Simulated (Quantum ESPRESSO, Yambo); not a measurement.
# ZrS2 (P-3m1): G0W0 with Yambo, start to end, part 2 of 3

Wanted: ground state, empty states, screening and self-energy for ZrS2 (P-3m1).

Quantum ESPRESSO 7.5 and Yambo 5.3.0; PBE and many-body steps on it, plane waves. Known limits of the many-body steps: not at the basis limit; no spin-orbit coupling.

So far. Step 2 (Ground state): The gap is indirect, with the least direct gap 0.56 eV higher. Step 3 (Bands along the symmetry lines): The gap is 1.023 eV, −0.046 eV from the run before at this level.

## 4. Empty states on the mesh, 6×6×4 mesh, 117 bands

Level of this step: DFT, PBE, plane waves, norm-conserving pseudopotentials (Quantum ESPRESSO).

The sums over transitions need many empty states on a uniform mesh; this step solves for them.

Input file pw.in:

```
&control
  calculation = 'nscf'
  prefix = 'x'
  outdir = 'o'
  pseudo_dir = 'pseudo'
/
&system
  ibrav = 0
  nat = 3
  ntyp = 2
  ecutwfc = 58.0
  nbnd = 117
  force_symmorphic = .true.
/
&electrons
  conv_thr = 1e-9
  electron_maxstep = 80
  diago_full_acc = .true.
  diago_thr_init = 5e-6
/
ATOMIC_SPECIES
  Zr 91.224 Zr.upf
  S 32.06 S.upf
CELL_PARAMETERS angstrom
  3.6913825498 0.0000000000 0.0000000000
  -1.8456912749 3.1968310632 0.0000000000
  0.0000000000 0.0000000000 6.0410770100
ATOMIC_POSITIONS crystal
  Zr 0.0000000000 0.0000000000 0.0000000000
  S 0.6666666667 0.3333333333 0.7620900300
  S 0.3333333333 0.6666666667 0.2379099700
K_POINTS automatic
  6 6 4 0 0 0
```

The run is started by

```console
OMP_NUM_THREADS=1 mpirun -n 4 pw.x -nk 4 -in pw.in > pw.out
```

Output:

```text
[banner, memory and clock lines left out]
Program PWSCF v.7.5 starts

     Atomic positions and unit cell read from directory:
     o/x.save/

     Message from routine setup:
     using ibrav=0 with symmetry is DISCOURAGED, use correct ibrav instead

     G-vector sticks info

     bravais-lattice index     =            0
     lattice parameter (alat)  =       6.9757  a.u.
     unit-cell volume          =     481.0827 (a.u.)^3
     number of atoms/cell      =            3
     number of atomic types    =            2
     number of electrons       =        24.00
     number of Kohn-Sham states=          117
     kinetic-energy cutoff     =      58.0000  Ry
     charge density cutoff     =     232.0000  Ry
     Exchange-correlation= PBE
                           (   1   4   3   4   0   0   0)

     celldm(1)=   6.975702  celldm(2)=   0.000000  celldm(3)=   0.000000
     celldm(4)=   0.000000  celldm(5)=   0.000000  celldm(6)=   0.000000

     crystal axes: (cart. coord. in units of alat)
               a(1) = (   1.000000   0.000000   0.000000 )
               a(2) = (  -0.500000   0.866025   0.000000 )
               a(3) = (   0.000000   0.000000   1.636535 )

     reciprocal axes: (cart. coord. in units 2 pi/alat)
               b(1) = (  1.000000  0.577350 -0.000000 )
               b(2) = (  0.000000  1.154701  0.000000 )
               b(3) = (  0.000000 -0.000000  0.611047 )
     Pseudo is Norm-conserving + core correction, Zval = 12.0
     Generated using ONCVPSP code by D. R. Hamann
     Using radial grid of 1622 points,  6 beta functions with:
     Pseudo is Norm-conserving + core correction, Zval =  6.0
     Generated using ONCVPSP code by D. R. Hamann
     Using radial grid of 1146 points,  6 beta functions with:
     Zr               12.00    91.22400     Zr( 1.00)
     S                 6.00    32.06000     S ( 1.00)

     12 Sym. Ops., with inversion, found

   Cartesian axes

     site n.     atom                  positions (alat units)
         1        Zr     tau(   1) = (   0.0000000   0.0000000   0.0000000  )
         2        S      tau(   2) = (   0.5000000   0.2886751   1.2471871  )
         3        S      tau(   3) = (  -0.0000000   0.5773503   0.3893480  )

     number of k points=    24
                       cart. coord. in units 2pi/alat
        k(    1) = (   0.0000000   0.0000000   0.0000000), wk =   0.0138889
        k(    2) = (   0.0000000   0.0000000   0.1527618), wk =   0.0277778
        k(    3) = (   0.0000000   0.0000000  -0.3055235), wk =   0.0138889
[...]
[... 12 further rows ...]
        k(   23) = (   0.0000000   0.3849002  -0.1527618), wk =   0.0833333
        k(   24) = (  -0.1666667   0.4811252  -0.1527618), wk =   0.1666667

     Dense  grid:    28651 G-vectors     FFT dimensions: (  36,  36,  60)

     The potential is recalculated from file :
     o/x.save/charge-density

     Starting wfcs are   18 randomized atomic wfcs +   99 random wfcs

     Band Structure Calculation

     End of band structure calculation

          k = 0.0000 0.0000 0.0000 (  3633 PWs)   bands (ev):

   -42.5191 -20.5768 -20.4289 -20.4289  -6.0855  -4.6907   2.2840   3.7141
     3.7141   6.3994   6.3994   6.4410   8.0688   8.0688   8.9109  11.4832
    11.4832  12.2539  12.3868  16.0600  16.0600  18.1980  19.2699  20.3832
[...]
[... 3 further rows ...]
[...]
71.0132  71.0132  71.4940  71.4940  73.3988

          k = 0.0000 0.0000 0.1528 (  3598 PWs)   bands (ev):

[...]
[... 3 further rows ...]
[...]
69.8645  70.1300  70.1300  71.7703  72.6175

          k = 0.0000 0.0000-0.3055 (  3616 PWs)   bands (ev):

[...]
52.2101  52.2101  52.7118  52.8142  52.8142  53.5921  53.8498  55.7779
     [... 3 further rows ...]
    65.2624  65.5063  66.0824  66.0824  66.3931  67.1798  68.7208  68.7208
    69.0544  70.2026  70.7232  70.7232  71.1454

          k = 0.0000 0.1925 0.0000 (  3585 PWs)   bands (ev):

     [... further k-points ...]

     highest occupied, lowest unoccupied level (ev):     6.4410    7.5104

     XML data file, pseudopotentials, collected wavefunctions
```

Wall time 21 s (4 MPI ranks of Arm Neoverse V1, shared host); peak memory 0.34 GiB.

This step gave:

* gap: 1.069 eV
* k of the valence top: 0, 0, 0
* k of the conduction bottom: 0, -0.5, -0.5
* least direct gap: 1.628 eV
* k points computed: 24
* lowest point of the top converged band, above the valence top: 64.7044 eV

On this mesh the gap is 1.069 eV.

## 5. Conversion and set-up

This step: Yambo 5.3.0; conversion and set-up on PBE, plane waves, norm-conserving pseudopotentials.

The states are converted to the many-body program's format and the q mesh is built.

The run is started by

```console
(cd o/x.save; p2y > p2y.log; mv SAVE ../..); yambo > setup.log
```

Output:

```text
 Yambo, version 5.3.0

 [02] CORE Variables Setup
 =========================

  [02.01] Unit cells
  ==================

  Cell kind             :  HCP
  Atoms in the cell     :  Zr  S
  number of Zr atoms    :  1
  number of S  atoms    :  2

  List of atomic masses
  Mass of Zr    :  91.22400
  Mass of S     :  32.06000

  List of atomic coordinates    : [cc]
  Zr1       :  0.000000  0.000000  0.000000  order 1
  S1       :  3.487851  2.013712  8.700005  order 2
  S2       : -0.34879E-09   4.0274       2.7160      order 3

  Alat factors          :   6.97570   6.04114  11.41598 [a.u.]
  Direct lattice volume :  481.0827 [a.u.]
  Direct lattice vectors:  A[ 1 ]  A[ 2 ]  A[ 3 ]
   A[ 1 ]:  1.000000  0.000000  0.000000  [iru]
   6.975702  0.000000  0.000000  [cc]
   A[ 2 ]: -0.500000  1.000000  0.000000  [iru]
  -3.487851  6.041135  0.000000  [cc]
   A[ 3 ]:  0.000000  0.000000  1.000000  [iru]
    0.00000   0.00000  11.41598  [cc]

  Recip. lattice volume :  0.515608 [a.u.]
  Recip. lattice vectors:  B[ 1 ]  B[ 2 ]  B[ 3 ]
   B[ 1 ]:  1.000000  0.500000  0.000000  [iku]
   0.900724  0.520033 -0.000000  [cc]
   B[ 2 ]:  0.000000  1.000000  0.000000  [iku]
   0.000000  1.040067  0.000000  [cc]
   B[ 3 ]:  0.000000  0.000000  1.000000  [iku]
   0.000000 -0.000000  0.550385  [cc]

  [02.02] Symmetries
  ==================

  Inversion symmetry    : yes
  Spatial inversion     : yes
  Inversion index       :   7
  K-space Time-reversal : no
  Magnetic symmetries   : no
  Group table correct   : yes
  Symmetries units      :  [cc]

   [S  1]:   1.0000       0.0000       0.0000     -0.49335E-17   1.0000       0.0000       0.0000       0.0000       1.0000
   [S  2]:   1.0000       0.0000       0.0000     -0.49335E-17  -1.0000       0.0000       0.0000       0.0000      -1.0000
   [S  3]: -0.500000  0.866025  0.000000 -0.866025 -0.500000  0.000000  0.000000  0.000000  1.000000
[...]
[S 11]:  0.500000  0.866025  0.000000  0.866025 -0.500000  0.000000  0.000000  0.000000  1.000000
   [S 12]:  0.500000 -0.866025  0.000000 -0.866025 -0.500000  0.000000  0.000000  0.000000  1.000000

  [02.03] Reciprocal space
  ========================

  nG shells         :  1393
  nG charge         :  28651
  nG WFs            :   4537
  nC WFs            :   3633
  G-vecs. in first 80 shells:  [ Number ]
     1    3    9   11   23   35   37   43   55
    67   73   85   97   99  111  123  135  147
   159  161  185  197  209  233  245  251  263
[...]
941   953   965   989   991  1003  1015  1039
  ...
  Shell energy in first 80 shells:  [ mHa ]
[...]
9238.71      9259.76      9454.70      9585.11      9693.56      10017.1      10234.4      10276.5      10277.0
    10320.5      10428.0      10817.9      10882.4      11077.3      11207.7      11316.2      11358.3      11509.7
[...]
K [14]         [rlu]:  0.166667  0.166667  0.250000
         WF components:   3605
  [... 9 further k-points ...]
  K [24]         [rlu]: -0.166667  0.500000 -0.250000
         WF components:   3584

  [02.05] Energies & Occupations
  ==============================

  [X] === General ===
  [X] Electronic Temperature                        :  0.000000  0.000000 [eV K]
  [X] Bosonic    Temperature                        :  0.000000  0.000000 [eV K]
  [X] Finite Temperature mode                       : no
  [X] El. density                                   :  0.33666E+24 [cm-3]
  [X] Fermi Level                                   :  6.440968 [eV]

  [X] === Gaps and Widths ===
  [X] Conduction Band Min                           :  1.069428 [eV]
  [X] Valence Band Max                              :  0.000000 [eV]
  [X] Filled Bands                                  :  12
  [X] Empty Bands                                   :   13  117
  [X] Direct Gap                                    :  1.627830 [eV]
  [X] Direct Gap localized at k                     :  1
  [X] Indirect Gap                                  :  1.069428 [eV]
  [X] Indirect Gap between kpts                     :   1  12
  [X] Last valence band width                       :  1.702108 [eV]
  [X] 1st conduction band width                     :  1.263477 [eV]

  E @ K [ 1]:  [eV]
  -48.96003 -27.01775 -26.86983 -26.86983 -12.52645 -11.13167  -4.15692  -2.72686
[...]
occ @ K [ 1]
[...]
E @ K [ 2]:  [eV]
[...]
occ @ K [ 2]
[...]
E @ K [ 3]:  [eV]
[...]
occ @ K [ 3]
[...]
E @ K [ 8]:  [eV]
[...]
occ @ K [ 8]
[...]
E @ K [ 9]:  [eV]
[...]
occ @ K [ 9]
[...]
E @ K [10]:  [eV]
[...]
occ @ K [10]
[...]
E @ K [11]:  [eV]
[...]
occ @ K [11]
[...]
E @ K [12]:  [eV]
[...]
occ @ K [12]
[...]
E @ K [13]:  [eV]
[...]
occ @ K [13]
[...]
E @ K [14]:  [eV]
[...]
occ @ K [14]
[...]
[... 9 further k-points ...]
  E @ K [24]:  [eV]
[...]
occ @ K [24]
[...]
2.000000  2.000000  2.000000  2.000000  0.000000  0.000000  0.000000  0.000000
   0.000000  0.000000  0.000000  0.000000  0.000000  0.000000  0.000000  0.000000

 [03] Transferred momenta grid and indexing
 ==========================================

 IBZ Q-points                                      :  24
 BZ  Q-points                                      :  144

 K/Q-points units:
 rlu = crystal or reduced units; cc = cartesian coordinates; iku = interal k-units

 Q [ 1]         [rlu]:  0.000000  0.000000  0.000000
 Q [ 2]         [rlu]:  0.000000  0.000000  0.250000
 Q [ 3]         [rlu]:  0.000000  0.000000 -0.500000
[...]
Q [ 8]         [rlu]: -0.18989E-17  0.33333      0.25000
 Q [ 9]         [rlu]: -0.18989E-17  0.33333     -0.50000
 Q [10]         [rlu]:  0.28483E-17 -0.50000       0.0000
     [... 12 further rows ...]
 Q [23]         [rlu]: -0.18989E-17  0.33333     -0.25000
 Q [24]         [rlu]: -0.166667  0.500000 -0.250000

  [03.01] X indexes
  =================

   [03.01.01] Sigma indexes
   ========================

 [06] Game Over & Game summary
```

[end of part 2 of 3]

[Paths, hosts, dates, memory and timing lines, banners, echoed tables and standing remarks are left out of the program output.]

[Logs are printed without paths, hosts, clocks, repeated set-up lines and the standing remarks that a program may print on its own settings, such as how far it seeks lower states.]

[Runs of the session that timed out or met a known fault of the program may be left out.]

[Hosts, paths, dates, database ids (printed as entryN), source tags and the programs' standing remarks are cut or masked in the printed files.]
